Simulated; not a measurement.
# Ca_Al (+1) in a 80-atom cell of Al2O3 (R-3c)

One charge state (+1) of a substitutional impurity in Al2O3 (R-3c), run in a cell of 80 host atoms with 1 Al taken out and 1 Ca put in.

Method: plane-wave PAW DFT, PBEsol; relaxation and single points of a defect supercell at fixed charge in a uniform background.

## Step 1: The structure

The cell holds 80 atoms: 31 Al, 1 Ca and 48 O. Cell: a = 10.278 Å, b = 10.278 Å, c = 10.278 Å, α = 55.3°, β = 55.3°, γ = 55.3°. It derives from Al2O3 (space group R-3c). Nearest the centre at fractional (0.426, 0.426, 0.426): Ca2 at 0.00 Å, O49 at 1.86 Å, O20 at 1.86 Å, O26 at 1.86 Å, O47 at 1.97 Å, O25 at 1.97 Å, O18 at 1.97 Å, Al1 at 2.66 Å. The cell carries charge +1.

Coordinates:

```xyz
80
Lattice="4.7733 2.7559 8.6752 -4.7733 2.7559 8.6752 0.0000 -5.5117 8.6752" Properties=species:S:1:pos:R:3 pbc="T T T"
Al    0.0000    0.0000    8.4317
Ca    0.0000    0.0000   11.0876
Al    0.0000    0.0000    1.9253
Al    0.0000    0.0000    4.5811
O     0.9268   -1.3779    5.4220
O     1.6567    0.1137    7.5908
O    -1.6567   -0.1137    5.4220
O     0.7299    1.4916    5.4220
O    -0.7299   -1.4916    7.5908
O    -0.9268    1.3779    7.5908
Al    0.0000   -2.7559   12.7694
Al    0.0000   -2.7559   15.4252
Al    0.0000   -2.7559    6.2629
Al    0.0000   -2.7559    8.9188
O     0.9268   -4.1338    9.7597
O     1.6567   -2.6422   11.9285
O    -1.6567   -2.8696    9.7597
O     0.7299   -1.2642    9.7597
O    -0.7299   -4.2475   11.9285
O    -0.9268   -1.3779   11.9285
Al   -2.3867    1.3779   12.7694
Al   -2.3867    1.3779   15.4252
Al   -2.3867    1.3779    6.2629
Al   -2.3867    1.3779    8.9188
O    -1.4598    0.0000    9.7597
O    -0.7299    1.4916   11.9285
O    -4.0434    1.2642    9.7597
O    -1.6567    2.8696    9.7597
O    -3.1166   -0.1137   11.9285
O    -3.3135    2.7559   11.9285
Al   -2.3867   -1.3779   17.1070
Al   -2.3867   -1.3779   19.7628
Al   -2.3867   -1.3779   10.6005
Al   -2.3867   -1.3779   13.2564
O    -1.4598   -2.7559   14.0973
O    -0.7299   -1.2642   16.2661
O    -4.0434   -1.4916   14.0973
O    -1.6567    0.1137   14.0973
O    -3.1166   -2.8696   16.2661
O    -3.3135    0.0000   16.2661
Al    2.3867    1.3779   12.7694
Al    2.3867    1.3779   15.4252
Al    2.3867    1.3779    6.2629
Al    2.3867    1.3779    8.9188
O     3.3135    0.0000    9.7597
O     4.0434    1.4916   11.9285
O     0.7299    1.2642    9.7597
O     3.1166    2.8696    9.7597
O     1.6567   -0.1137   11.9285
O     1.4598    2.7559   11.9285
Al    2.3867   -1.3779   17.1070
Al    2.3867   -1.3779   19.7628
Al    2.3867   -1.3779   10.6005
Al    2.3867   -1.3779   13.2564
O     3.3135   -2.7559   14.0973
O     4.0434   -1.2642   16.2661
O     0.7299   -1.4916   14.0973
O     3.1166    0.1137   14.0973
O     1.6567   -2.8696   16.2661
O     1.4598    0.0000   16.2661
Al    0.0000    2.7559   17.1070
Al    0.0000    2.7559   19.7628
Al    0.0000    2.7559   10.6005
Al    0.0000    2.7559   13.2564
O     0.9268    1.3779   14.0973
O     1.6567    2.8696   16.2661
O    -1.6567    2.6422   14.0973
O     0.7299    4.2475   14.0973
O    -0.7299    1.2642   16.2661
O    -0.9268    4.1338   16.2661
Al    0.0000    0.0000   21.4446
Al    0.0000    0.0000   24.1004
Al    0.0000    0.0000   14.9382
Al    0.0000    0.0000   17.5940
O     0.9268   -1.3779   18.4349
O     1.6567    0.1137   20.6037
O    -1.6567   -0.1137   18.4349
O     0.7299    1.4916   18.4349
O    -0.7299   -1.4916   20.6037
O    -0.9268    1.3779   20.6037
```

Known beforehand: the electronic dielectric constant, (3.29, 3.29, 3.26), and the static one, (9.66, 9.66, 11.75), from a response run on this crystal (DFPT, PBEsol) at that run's own cell.

The cell's shortest repeat is 9.5 Å.

## Step 2: Relaxing the atoms, PBEsol

Each atom starts 0.05 Å or so off its site in a random direction: a symmetric start keeps its symmetry, and would miss off-centre moves and Jahn–Teller distortions. Forces are taken at one point at (¼, ¼, ¼). The cell holds 1 electron fewer than the neutral one, with a uniform background that keeps it neutral on the whole.

qp1.relax/input.yaml reads:

```yaml
crystal:
  lattice:
    - [2.38665266, 1.37793456, 4.33762254]
    - [-2.38665266, 1.37793456, 4.33762254]
    - [0.0, -2.75586912, 4.33762254]
  atoms:
    - { symbol: Al, position: [0.6479532, 0.6479532, 0.6479532] }
    - { symbol: Al, position: [0.8520468, 0.8520468, 0.8520468] }
    - { symbol: Al, position: [0.1479532, 0.1479532, 0.1479532] }
    - { symbol: Al, position: [0.3520468, 0.3520468, 0.3520468] }
    - { symbol: O, position: [0.44416831, 0.05583169, 0.75] }
    - { symbol: O, position: [0.94416831, 0.25, 0.55583169] }
    - { symbol: O, position: [0.05583169, 0.75, 0.44416831] }
    - { symbol: O, position: [0.75, 0.44416831, 0.05583169] }
    - { symbol: O, position: [0.25, 0.55583169, 0.94416831] }
    - { symbol: O, position: [0.55583169, 0.94416831, 0.25] }
  supercell: [2, 2, 2]
  defects: [{ substitution: { at: 1, symbol: Ca } }]
total_charge: 1
basis:
  ecutwfc: 420
  xc_grid: 2
hamiltonian:
  xc: pbesol
  pseudopotentials: { kind: paw, paw: { folder: soft_1 }, xc_functional: pbe }
kpoints:
  mp_grid: { grid: [1, 1, 1], shift: [0.25, 0.25, 0.25] }
scf:
  occupations: { method: fixed }
  max_iter: 80
output:
  forces: true
  charged_corrections: { epsilon: [3.29, 3.29, 3.26], static_epsilon: [9.66, 9.66, 11.75] }
relax:
  f_tol: 0.02
  max_steps: 80
  random_displacement: { amplitude: 0.05, seed: 3658 }
checkpoint:
  write: "../qp1.relax.run"
  compress: false
  write_wavefunctions: true
  write_every: 100000
```

On the command line:

```bash
dft run input.yaml --threads 4 --pin off --max-ram 7536MiB --backend cpu --events-out ev --progress --plain --runs-dir out
```

Numbers of over 12 decimals in the logs are rounded to 6 here.

What it wrote:

```text
[... repeated set-up lines and file paths are left out, and long positions are rounded to six places ...]
Engine: dft, aarch64-unknown-linux-gnu
Pseudopotentials: kind: paw
Pseudopotential: Al, paw, valence charge 3, recommended cutoff 420 eV (normal), soft_1/Al.paw
Pseudopotential: Ca, paw, valence charge 10, recommended cutoff 420 eV (normal), soft_1/Ca.paw
Pseudopotential: O, paw, valence charge 6, recommended cutoff 420 eV (normal), soft_1/O.paw
Functional definition: PBEsol
  exchange = pbesol_x
  correlation = pbesol_c
Crystal: 80 atoms, lattice volume = 684.717 Å³
Basis set: ecut = 420 eV, 13355 PW (Γ), exchange–correlation on 144×144×144 points (8 copies of the dense FFT grid, shifted against one another)
Bands: 275, of which v1, the nominal top of the filled ones, is band 195 counted from 1 (194 counted from 0)
Symmetry: 1 space group operations
k-points: 1
Non-local potential: Al, projectors of the file, l = 0: 2, l = 1: 2, l = 2: 1
Non-local potential: Ca, projectors of the file, l = 0: 3, l = 1: 2, l = 2: 2
Non-local potential: O, projectors of the file, l = 0: 2, l = 1: 2, l = 2: 1
PAW form: soft (Blöchl's): semilocal exchange-correlation on the pseudo side does not see the compensation charge
PAW frozen core: Al, regenerated for the run's functional, and the local potential with it (the file was generated under x = pbe(κ = 0.804, μ = 0.219515), c = pbe(β = 0.066725))
PAW frozen core: Ca, regenerated for the run's functional, and the local potential with it (the file was generated under x = pbe(κ = 0.804, μ = 0.219515), c = pbe(β = 0.066725))
PAW frozen core: O, regenerated for the run's functional, and the local potential with it (the file was generated under x = pbe(κ = 0.804, μ = 0.219515), c = pbe(β = 0.066725))
PAW one-centre angular grid: Al, 110 points (default); XC on 64 Gauss nodes
PAW one-centre angular grid: Ca, 110 points (default); XC on 64 Gauss nodes
PAW one-centre angular grid: O, 110 points (default); XC on 64 Gauss nodes
Initial density: superposition of atomic densities (chi_scale 0.1, normalization cell, long waves kept (reshape's long-wave potential 0.32 eV rms))
Initial wavefunctions: pseudopotential atomic-orbital guess
Functional: x = pbesol(κ = 0.804, μ = 0.123457), c = pbesol(β = 0.046)
SCF iter   1: F=—  HF=-45137.141378 eV  |F-HF|=—  |Δ(HF+E_count)|=         —  Δρ=1.25e-1  dr2=1.37e2  ethr=3.10e-3  ⟨swp⟩=7.0  Hψ=1040  notcnv=0  defer=76
preconditioner: auto → Resta (q_TF=auto, 2.484 Å⁻¹)  ε∞=3.2  [insulator: Δε(μ)=0.126 eV  Ē_g=18.637 eV  n_scr=174 (ndim 8)  ℏωp=28.0 eV  f_vac=0.000  ε∞_Penn≈3.2]
SCF iter   2: F=—  HF=-45101.966263 eV  |F-HF|=—  |Δ(HF+E_count)|=    3.52e1  Δρ=5.22e-2  dr2=1.76e1  ethr=3.10e-3  ⟨swp⟩=4.0  Hψ=495  notcnv=0  defer=78
SCF iter   3: F=—  HF=-45098.444580 eV  |F-HF|=—  |Δ(HF+E_count)|=    3.52e0  Δρ=3.74e-2  dr2=8.02e0  ethr=3.10e-3  ⟨swp⟩=2.0  Hψ=435  notcnv=0  defer=78
SCF iter   4: F=—  HF=-45099.151754 eV  |F-HF|=—  |Δ(HF+E_count)|=   7.07e-1  Δρ=4.09e-2  dr2=1.17e1  ethr=2.06e-3  ⟨swp⟩=3.0  Hψ=396  notcnv=0  defer=78
SCF iter   5: F=—  HF=-45098.303110 eV  |F-HF|=—  |Δ(HF+E_count)|=   8.49e-1  Δρ=3.18e-2  dr2=7.53e0  ethr=2.06e-3  ⟨swp⟩=2.0  Hψ=285  notcnv=0  defer=78
SCF iter   6: F=—  HF=-45097.646728 eV  |F-HF|=—  |Δ(HF+E_count)|=   6.56e-1  Δρ=1.72e-2  dr2=3.07e0  ethr=1.93e-3  ⟨swp⟩=3.0  Hψ=202  notcnv=0  defer=78
SCF iter   7: F=—  HF=-45097.457622 eV  |F-HF|=—  |Δ(HF+E_count)|=   1.89e-1  Δρ=1.85e-2  dr2=2.79e0  ethr=7.86e-4  ⟨swp⟩=3.0  Hψ=204  notcnv=0  defer=78
SCF iter   8: F=—  HF=-45097.679466 eV  |F-HF|=—  |Δ(HF+E_count)|=   2.22e-1  Δρ=2.67e-2  dr2=5.62e0  ethr=7.15e-4  ⟨swp⟩=2.0  Hψ=285  notcnv=0  defer=78
SCF iter   9: F=—  HF=-45097.421146 eV  |F-HF|=—  |Δ(HF+E_count)|=   2.58e-1  Δρ=1.55e-2  dr2=1.81e0  ethr=7.15e-4  ⟨swp⟩=2.0  Hψ=200  notcnv=0  defer=78
[...]
SCF iter  73: F=—  HF=-45097.336475 eV  |F-HF|=—  |Δ(HF+E_count)|=   2.23e-5  Δρ=2.79e-3  dr2=5.58e-2  ethr=4.94e-7  ⟨swp⟩=1.0  Hψ=199  notcnv=0  defer=78
SCF iter  74: F=—  HF=-45097.336474 eV  |F-HF|=—  |Δ(HF+E_count)|=   9.55e-7  Δρ=2.57e-3  dr2=4.71e-2  ethr=4.94e-7  ⟨swp⟩=1.0  Hψ=199  notcnv=0  defer=78
SCF iter  75: F=—  HF=-45097.336530 eV  |F-HF|=—  |Δ(HF+E_count)|=   5.59e-5  Δρ=3.01e-3  dr2=6.44e-2  ethr=4.94e-7  ⟨swp⟩=1.0  Hψ=199  notcnv=0  defer=78
SCF iter  76: F=—  HF=-45097.342482 eV  |F-HF|=—  |Δ(HF+E_count)|=   5.95e-3  Δρ=8.37e-3  dr2=6.33e-1  ethr=4.94e-7  ⟨swp⟩=2.0  Hψ=200  notcnv=0  defer=78  recentre
SCF iter  77: F=—  HF=-45097.336762 eV  |F-HF|=—  |Δ(HF+E_count)|=   5.72e-3  Δρ=7.89e-3  dr2=5.47e-1  ethr=4.94e-7  ⟨swp⟩=1.0  Hψ=199  notcnv=0  defer=78
SCF iter  78: F=—  HF=-45097.336550 eV  |F-HF|=—  |Δ(HF+E_count)|=   2.12e-4  Δρ=2.66e-3  dr2=5.05e-2  ethr=4.94e-7  ⟨swp⟩=1.0  Hψ=478  notcnv=0
SCF iter  79: F=—  HF=-45097.336544 eV  |F-HF|=—  |Δ(HF+E_count)|=   6.37e-6  Δρ=2.26e-3  dr2=3.66e-2  ethr=4.94e-7  ⟨swp⟩=1.0  Hψ=478  notcnv=0
SCF iter  80: F=—  HF=-45097.336576 eV  |F-HF|=—  |Δ(HF+E_count)|=   3.26e-5  Δρ=1.67e-3  dr2=2.03e-2  ethr=4.94e-7  ⟨swp⟩=1.0  Hψ=478  notcnv=0
Error: did not converge after 80 iterations: dr2 = 2.03e-2 (threshold 1.00e-5), under the density mixer `msr1`, which `scf.mixing.algorithm: auto` chose by the deck's other keys (type `scf.mixing.algorithm: msr1` to keep it); [...]
```

The job ended after 48 s (4 threads of Arm Neoverse V1, shared host; peak memory 1.2 GiB).

Residual by cycle:

cycle, log10 residual and a bar from the least value:
```
        1        2.1 ##############################
        8        0.8 #####################
       15       -0.1 ###############
       23       -2.3 ##
       30       -2.2 ##
       37       -1.6 ######
       44       -2.2 ##
       51       -2.5 
       58       -0.2 ###############
       66       -1.5 #######
       73       -1.3 ########
       80       -1.7 #####
```

No converged result was reached; the numbers in the log don't describe the system.

After 80 cycles the residual stands at 0.020, against 0.020 at cycle 41 and a least value of 0.0019. The cap of 80 cycles in the input ended the loop.

The program's message: “Error: did not converge after 80 iterations: dr2 = 2.03e-2 (threshold 1.00e-5), under the density mixer `msr1`, which `scf.mixing.algorithm: auto` chose by the deck's other keys (type `scf.mixing.algo …”

## Step 3: Geometry

Random displacements of about 0.05 Å break the site symmetry at the start, so that the relaxation can reach a distorted minimum if there is one. Forces are taken at one point at (¼, ¼, ¼). The cell holds 1 electron fewer than the neutral one, with a uniform background that keeps it neutral on the whole.

The mend: a small smearing, so that levels that cross can share an electron.

qp1.relax_smeared/input.yaml, as its differences from qp1.relax/input.yaml of step 2:

```diff
@@ -28,3 +28,3 @@
 scf:
-  occupations: { method: fixed }
+  occupations: { method: fermi_dirac, width: 0.01 }
   max_iter: 80
@@ -38,3 +38,3 @@
 checkpoint:
-  write: "../qp1.relax.run"
+  write: "../qp1.relax_smeared.run"
   compress: false
```

What it wrote:

```text
[...]
Crystal: 80 atoms, lattice volume = 684.717 Å³
Basis set: ecut = 420 eV, 13355 PW (Γ), exchange–correlation on 144×144×144 points (8 copies of the dense FFT grid, shifted against one another)
Bands: 275, of which v1, the nominal top of the filled ones, is band 195 counted from 1 (194 counted from 0)
Symmetry: 1 space group operations
k-points: 1
[...]
SCF iter   1: F=—  HF=-45137.138597 eV  |F-HF|=—  |Δ(HF+E_count)|=         —  Δρ=1.25e-1  dr2=1.37e2  ethr=3.10e-3  ⟨swp⟩=13.0  Hψ=1777  notcnv=0  defer=62
[...]
SCF iter  16: F=-45097.357617 eV  HF=-45097.357618 eV  |F-HF|=7.25e-7  |Δ(HF+E_count)|=   9.46e-7  Δρ=9.17e-6  dr2=8.12e-7  ethr=2.56e-9  ⟨swp⟩=2.0  Hψ=629  notcnv=0
SCF 1 converged in 16 iterations: F = -45097.357617 eV  dr2 = 8.12e-7
[...]
relax step   1: F+E_penalty+E_count = -45097.35761747 eV  Δ(F+E_penalty+E_count) = +0.000e0 eV  max|allowed force component| = 7.845e0 eV/Å  Δτ_max = 0.0000 Å  (16 SCF iters, dr2 threshold 1.00e-5 eV, accepted)
[... the SCF cycles and remarks between the steps are left out from here to the last step ...]
relax step   2: F+E_penalty+E_count = -45101.50841836 eV  Δ(F+E_penalty+E_count) = -4.151e0 eV  max|allowed force component| = 3.107e0 eV/Å  Δτ_max = 0.1679 Å  (9 SCF iters, dr2 threshold 1.00e-4 eV, accepted)
relax step   3: F+E_penalty+E_count = -45103.09925460 eV  Δ(F+E_penalty+E_count) = -1.591e0 eV  max|allowed force component| = 9.233e-1 eV/Å  Δτ_max = 0.2000 Å  (9 SCF iters, dr2 threshold 1.00e-4 eV, accepted)
relax step   4: F+E_penalty+E_count = -45103.24529397 eV  Δ(F+E_penalty+E_count) = -1.460e-1 eV  max|allowed force component| = 2.976e-1 eV/Å  Δτ_max = 0.0668 Å  (8 SCF iters, dr2 threshold 7.53e-5 eV, accepted)
relax step   5: F+E_penalty+E_count = -45103.26981531 eV  Δ(F+E_penalty+E_count) = -2.452e-2 eV  max|allowed force component| = 7.341e-2 eV/Å  Δτ_max = 0.0132 Å  (8 SCF iters, dr2 threshold 7.82e-6 eV, accepted)
relax step   6: F+E_penalty+E_count = -45103.27153969 eV  Δ(F+E_penalty+E_count) = -1.724e-3 eV  max|allowed force component| = 2.019e-2 eV/Å  Δτ_max = 0.0065 Å  (9 SCF iters, accepted)
SCF iter   1: F=—  HF=-45103.271234 eV  |F-HF|=—  |Δ(HF+E_count)|=         —  Δρ=3.02e-4  dr2=8.03e-4  ethr=1.78e-6  ⟨swp⟩=5.0  Hψ=576  notcnv=0  defer=74
[...]
SCF iter   7: F=-45103.271669 eV  HF=-45103.271669 eV  |F-HF|=2.67e-8  |Δ(HF+E_count)|=   1.60e-8  Δρ=1.62e-6  dr2=2.90e-8  ethr=2.56e-11  ⟨swp⟩=3.0  Hψ=668  notcnv=0
SCF 7 converged in 7 iterations: F = -45103.271669 eV  dr2 = 2.90e-8
relax step   7: F+E_penalty+E_count = -45103.27166902 eV  Δ(F+E_penalty+E_count) = -1.293e-4 eV  max|allowed force component| = 7.291e-3 eV/Å  Δτ_max = 0.0011 Å  (7 SCF iters, accepted)
NSCF: frozen V_eff on 1 k-points
the band table was solved once a step of the walk had ended and its energy, with any forces and stress, was formed, with the checks that follow a solve (1282 applications of the Hamiltonian). They found nothing against the state; [...]
SCF converged after 7 iterations
Free energy (F): -45103.271669 eV
[...]
Internal energy: -45103.255739 eV  (E = F + TS)
E sigma→0 (E₀):  -45103.263704 eV
Entropy (-TS):   -0.015930 eV (-0.199 meV/atom)
Fermi energy:    7.730478 eV
[...]
--- Forces (eV/Å), atoms counted from 1 ---
  atom   1  Al    -0.00071407     0.00017780    -0.00018548
  atom   2  Ca     0.00108893     0.00150118     0.00237010
  [... 15 atoms left out ...]
  atom  18  O      0.00035014     0.00058021     0.00039129
  [... 1 atom left out ...]
  atom  20  O      0.00061722     0.00176128     0.00229568
  [... 4 atoms left out ...]
  atom  25  O      0.00053956    -0.00019887     0.00039316
  atom  26  O      0.00121350    -0.00038347     0.00221255
  [... 20 atoms left out ...]
  atom  47  O     -0.00010391    -0.00035437     0.00096328
  [... 1 atom left out ...]
  atom  49  O     -0.00242208    -0.00107896     0.00220901
  [... 3 atoms left out ...]
  atom  53  Al    -0.00204773    -0.00120773    -0.00259381
  [... 9 atoms left out ...]
  atom  63  Al     0.00326692    -0.00227228    -0.00483490
  [... 17 atoms left out ...]
  max |Σ_I F_I| component: 9.06e-5 eV/Å
--- Charged-cell corrections in eV (Makov–Payne, q = +1.000 e, ε = [9.660, 9.660, 11.750]) ---
  F (periodic)     = -45103.271669  (uncorrected; the corrections below are reported, never added to it)
  E_corr1          = +0.228800  (monopole, q²α_M/2ε̄L, of the cell on which ε is isotropic)
  F Makov-Payne    = -45103.042869  (F + E_corr1; no measured alignment; for a localised charge, not one spread in a band: unchecked)
  no potential alignment in this run, which stands beside a crystal: run the host's input off dft write-host-input, and read the two finished runs by dft place-levels (neither reads a slab, a wire or a sheet, whose cell leaves a vacuum)
--- Band table (eV) ---
[...]
--- Relaxed structure (7 steps of the walk, 7 accepted, 0 SCFs on fresh bases) ---
  F+E_penalty+E_count = -45103.27166902 eV   max|allowed force component| = 7.291e-3 eV/Å
  atoms:
    - { symbol: Al, position: [0.325525, 0.325250, 0.325490] }
    - { symbol: Ca, position: [0.436085, 0.435849, 0.436129] }
    [... 15 atoms left out ...]
    - { symbol: O, position: [0.377961, 0.207719, 0.529220] }
    [... 1 atom left out ...]
    - { symbol: O, position: [0.244227, 0.475109, 0.660164] }
    [... 4 atoms left out ...]
    - { symbol: O, position: [0.207984, 0.528988, 0.377928] }
    - { symbol: O, position: [0.475377, 0.659877, 0.244255] }
    [... 20 atoms left out ...]
    - { symbol: O, position: [0.529252, 0.377698, 0.207958] }
    [... 1 atom left out ...]
    - { symbol: O, position: [0.660166, 0.243995, 0.475319] }
    [... 3 atoms left out ...]
    - { symbol: Al, position: [0.576468, 0.068126, 0.574651] }
    [... 9 atoms left out ...]
    - { symbol: Al, position: [0.574700, 0.576212, 0.068373] }
    [... 17 atoms left out ...]
```

Run time: 77 s. Hardware: 4 threads; peak memory 1.4 GiB.

Step by step:

```tsv
step	energy less that of the first step (eV)	largest force component (eV/Å)
1	0.0000	7.8450
2	-4.1508	3.1070
3	-5.7416	0.9233
4	-5.8877	0.2976
5	-5.9122	0.0734
6	-5.9139	0.0202
7	-5.9141	0.0073
```

The atoms that moved most (Å, from the sites as typed, ahead of the random displacement, the mean shift of all atoms taken out):

```tsv
atom	dx	dy	dz	length
O20	-0.177	-0.278	0.038	0.331
O49	0.328	-0.014	0.037	0.331
O26	-0.152	0.291	0.038	0.331
Ca2	0.000	0.000	0.259	0.259
O25	-0.074	-0.051	-0.089	0.127
O18	0.081	-0.038	-0.089	0.127
O47	-0.008	0.090	-0.089	0.127
O76	-0.065	-0.040	-0.033	0.083
```

The largest force component ends at 0.0073 eV/Å, within the tolerance of 0.02 eV/Å. The energy fell by 5.91 eV, counted from the randomly displaced start.

Neighbours of Ca2 at the end:

```tsv
atom	distance (Å)
O20	2.084
O26	2.084
O49	2.084
O18	2.272
O25	2.272
O47	2.272
Al1	2.878
Al33	2.900
Al53	2.900
Al63	2.900
```

[end of part 1 of 2]

[Logs are printed without paths, hosts, clocks, repeated set-up lines and the standing remarks that a program may print on its own settings, such as how far it seeks lower states.]

[Hosts, paths, dates, database ids (printed as entryN), source tags and the programs' standing remarks are cut or masked in the printed files.]

[A defect's name tells the site on which it was built; relaxed atoms can leave that site.]

[For some hosts the program warned that the k-mesh of the response run may be too coarse for force constants and the static dielectric constant; such warnings are not shown here.]
